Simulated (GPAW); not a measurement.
# S K edges of K2S, NaYS2 and WS2

What does the S K edge say about the empty states of the neighbours?

Each spectrum comes from a core-hole supercell calculation (GPAW, LDA, full core hole (charged cell), supercells with 5.5 to 7.4 Å between holes, Gaussian full width 0.9 eV up to 4 eV, rising linearly to 3.5 eV at 25 eV, without spin-orbit coupling). Logs are left out.

## (1) The absorbers

| crystal | absorber's surroundings | own zero (eV) | rising edge (eV) | first and strongest maxima up to 24 eV above its own zero, eV (height) |
| --- | --- | --- | --- | --- |
| K2S (Fm-3m) | 8 K at 3.20 Å (cubic, site symmetry m-3m) | 2455.9 | 2457.2 | 1.6 eV (0.75), 3.5 eV (1.92), 6.9 eV (2.24), 11.9 eV (0.82) and 18.7 eV (1.37) |
| NaYS2 (R-3m) | 3 Y at 2.74 Å and 3 Na at 2.91 Å (distorted octahedral, site symmetry 3m) | 2457.0 | 2457.8 | 1.1 eV (0.70), 3.5 eV (1.60), 6.0 eV (1.77), 11.9 eV (0.96) and 15.2 eV (1.03) |
| WS2 (Tungstenite, R3m) | 3 W at 2.42 Å (pyramidal, site symmetry 3m) | 2457.9 | 2457.8 | 0.7 eV (3.53), 2.6 eV (1.26), 10.2 eV (1.19) and 19.1 eV (0.99) |

The rising edge is the photon energy at which the scaled intensity first reaches 0.6 (total-energy differences plus the lowest empty eigenvalue of the charged cell, less 16.8 eV, the free-atom term for the hole's spin); it carries a common error. In the free atom LDA prices this hole about 9 eV below PBE, which is itself good to a few eV.

## (2) The spectra

Energy from 2455.9 eV, the lowest zero; each curve has a mean of 1 over its first 20 eV:

```tsv
E (eV)	K2S	NaYS2	WS2
-2.00	0.00	0.00	0.00
-1.25	0.00	0.00	0.00
-0.50	0.00	0.00	0.00
0.25	0.04	0.00	0.00
1.00	0.37	0.15	0.01
1.75	0.72	0.51	0.53
2.50	0.65	0.67	3.34
3.25	1.76	0.91	1.94
4.00	1.20	1.19	1.19
4.75	0.99	1.55	1.24
5.50	1.65	1.40	0.50
6.25	1.92	1.70	0.27
7.00	2.22	1.76	0.56
7.75	1.44	1.63	0.73
8.50	0.62	1.18	0.70
9.25	0.60	0.95	0.84
10.00	0.68	0.79	0.97
10.75	0.64	0.70	1.10
11.50	0.79	0.74	1.16
12.25	0.78	0.86	1.19
13.00	0.61	0.96	1.15
13.75	0.61	0.89	1.10
14.50	0.69	0.85	0.98
15.25	0.76	0.94	0.85
16.00	0.87	1.02	0.76
16.75	1.03	1.00	0.69
17.50	1.21	0.88	0.62
18.25	1.35	0.75	0.63
19.00	1.36	0.72	0.74
19.75	1.25	0.78	0.88
20.50	1.10	0.87	0.97
21.25	0.99	0.92	0.99
22.00	0.96	0.90	0.97
22.75	0.96	0.86	0.95
23.50	0.96	0.82	0.94
24.25	0.93	0.82	0.93
25.00	0.90	0.89	0.89
25.75	0.90	0.99	0.84
26.50	0.93	1.11	0.78
27.25	0.96	1.19	0.73
28.00	0.95	1.22	0.72
28.75	0.91	1.18	0.73
29.50	0.86	1.09	0.75
30.25	0.79	0.97	0.77
31.00	0.73	0.86	0.78
```

## (3) Reading

After the best relative shift (up to 4 eV allowed) the most alike pair, NaYS2 (R-3m) and K2S (Fm-3m), differs by 29 % r.m.s., the least alike, WS2 (Tungstenite, R3m) and K2S (Fm-3m), by 60 %. Between 0 and 20 eV on the axis shown, these two part most near 2.6 eV, where WS2 (Tungstenite, R3m) is higher by 2.7. The rising edges span 0.6 eV, lowest for K2S (Fm-3m). For K2S (Fm-3m): a K edge sees empty p states on the absorber. For NaYS2 (R-3m): a K edge sees empty p states; the first features are S p mixed into the empty d states of the Y neighbours, and the broad ones above probably into the cations' higher empty bands. For WS2 (Tungstenite, R3m): a K edge sees empty p states; the first features are S p mixed into the empty d states of the W neighbours, and the broad ones above probably into the cations' higher empty bands.

 Lifetime broadening is put in by hand, and intensities beyond about 20 eV depend on it. Meshes are coarse enough for small ripples in K2S (Fm-3m), NaYS2 (R-3m) and WS2 (Tungstenite, R3m). Some cells keep the holes under 6.5 Å apart, so shapes are probably not fully converged. WS2 (Tungstenite, R3m) has several inequivalent sites of the absorber; only the listed one is shown, while a measurement adds them all. The structures are entries of the Crystallography Open Database, used as given.

Measured cost of this study's runs, whether or not they are used above (GPAW, LDA), on shared hosts:

| run | formula | atoms | k-mesh | cutoff | spectrum's k-mesh | empty bands | core hole | hardware | runs | wall time |
| --- | --- | --- | --- | --- | --- | --- | --- | --- | --- | --- |
| SCF | WS2 | 3 | 9×9×9 | 430 eV | – | – | – | 4 MPI ranks of Arm Neoverse V1 | 1 | 46 s |
| SCF | WS2 | 9 | 4×4×3 | 430 eV | – | – | – | 4 MPI ranks of Arm Neoverse V1 | 5 | 30 to 41 s each |
| core-level spectrum | WS2 | 9 | 4×4×3 | 430 eV | 5×5×4 | 113 | FCH | 4 MPI ranks of Arm Neoverse V1 | 1 | 2.9 min |
| SCF | NaYS2 | 4 | 7×7×7 | 500 eV | – | – | – | 4 MPI ranks of Arm Neoverse V1 | 1 | 73 s |
| SCF | NaYS2 | 12 | 3×3×2 | 500 eV | – | – | – | 4 MPI ranks of Arm Neoverse V1 | 1 | 34 s |
| core-level spectrum | NaYS2 | 12 | 3×3×2 | 500 eV | 3×3×3 | 178 | FCH | 4 MPI ranks of Arm Neoverse V1 | 1 | 3.4 min |
| SCF | K2S | 3 | 6×6×6 | 430 eV | – | – | – | 4 MPI ranks of Arm Neoverse V2 | 1 | 3.9 s |
| SCF | K2S | 12 | 3×3×3 | 430 eV | – | – | – | 4 MPI ranks of Arm Neoverse V2 | 1 | 12 s |
| core-level spectrum | K2S | 12 | 3×3×3 | 430 eV | 3×3×3 | 242 | FCH | 4 MPI ranks of Arm Neoverse V2 | 1 | 96 s |
| SCF | K2S | 12 | 3×3×3 | 300 eV | – | – | – | 4 MPI ranks of Arm Neoverse V2 | 1 | 8 s |

[Logs are printed without paths, hosts, clocks, repeated set-up lines and the standing remarks that a program may print on its own settings, such as how far it seeks lower states.]

[Hosts, paths, dates, database ids (printed as entryN), source tags and the programs' standing remarks are cut or masked in the printed files.]
